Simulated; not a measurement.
# MgO (Periclase, Fm-3m): energy less the reference against strain, fitted and tested on a withheld row

The database entry behind the starting cell differs from later determinations by our own check (about 0.1 % long), so it need not match the best structure at ambient conditions.

System: MgO (Periclase, Fm-3m), 1 O and 1 Mg in the cell. From the study “MgO (Periclase, Fm-3m): modes against biaxial strain in the (111) plane”.

Method: DFT PBEsol, scalar-relativistic, plane waves, PAW; PAW set soft_1. Settings shared by all rows: cutoff 420 eV. The PAW files were made for PBE; the program adapts parts of them to the functional of the run, but their partial waves stay those of PBE, an approximation that was not tested in this session. Only the zone centre was solved, so an instability at another wavevector cannot show here.

Stress is positive in compression; energies are extrapolated to zero smearing, and E0 is that at rest; the axis is the normal of the plane; the edges not held and the atoms are relaxed in each cell.

The table, with one value held back:

```tsv
strain (%)	energy less the reference (meV/atom)
-4	40.02
-3	21.99
-2	?
-1	2.34
0	0.00
1	2.25
2	8.72
3	19.14
4	33.23
```

Choose a law, fit it, and give the withheld energy less the reference (strain = -2 %).

**Law.** Counted from rest, the energy starts with the square of the strain, and a cubic term holds the first anharmonic part. In symbols, E = c2 x² + c3 x³, x in %, with energy less the reference in meV/atom.

**Fit.** Least squares on 7 rows gives c2 = 2.2881 and c3 = -0.053011.

```tsv
strain (%)	computed	fit	computed − fit
-4	40.02	40.002	0.018
-3	21.99	22.024	-0.034
-1	2.34	2.341	-0.001
1	2.25	2.235	0.015
2	8.72	8.728	-0.008
3	19.14	19.162	-0.022
4	33.23	33.217	0.013
```

The cubic term is negative, so stretching costs less than compression of the same size.

**Prediction.** At strain = -2 % the law predicts 9.576 meV/atom. The computed value is 9.54 meV/atom, 0.036 below the prediction. The row lies between fitted rows, so this is an interpolation. The miss is 2 times the rms residual of the fit, 0.019.

Wall times in the study that this comes from, which may hold more runs than are used here (PBEsol, MgO, 2 atoms, cutoff 420 eV), all on 4 threads of Arm Neoverse V1, shared host:

| run | k-mesh | runs | wall time |
| --- | --- | --- | --- |
| cell relaxation | 10×10×10 | 1 | 1.4 s |
| cell relaxation | 12×12×12 | 9 | 0.98 to 5 s each |
| DFPT phonons | 12×12×12 | 9 | 4.6 to 12 s each |

[Logs are printed without paths, hosts, clocks, repeated set-up lines and the standing remarks that a program may print on its own settings, such as how far it seeks lower states.]

[Hosts, paths, dates, database ids (printed as entryN), source tags and the programs' standing remarks are cut or masked in the printed files.]
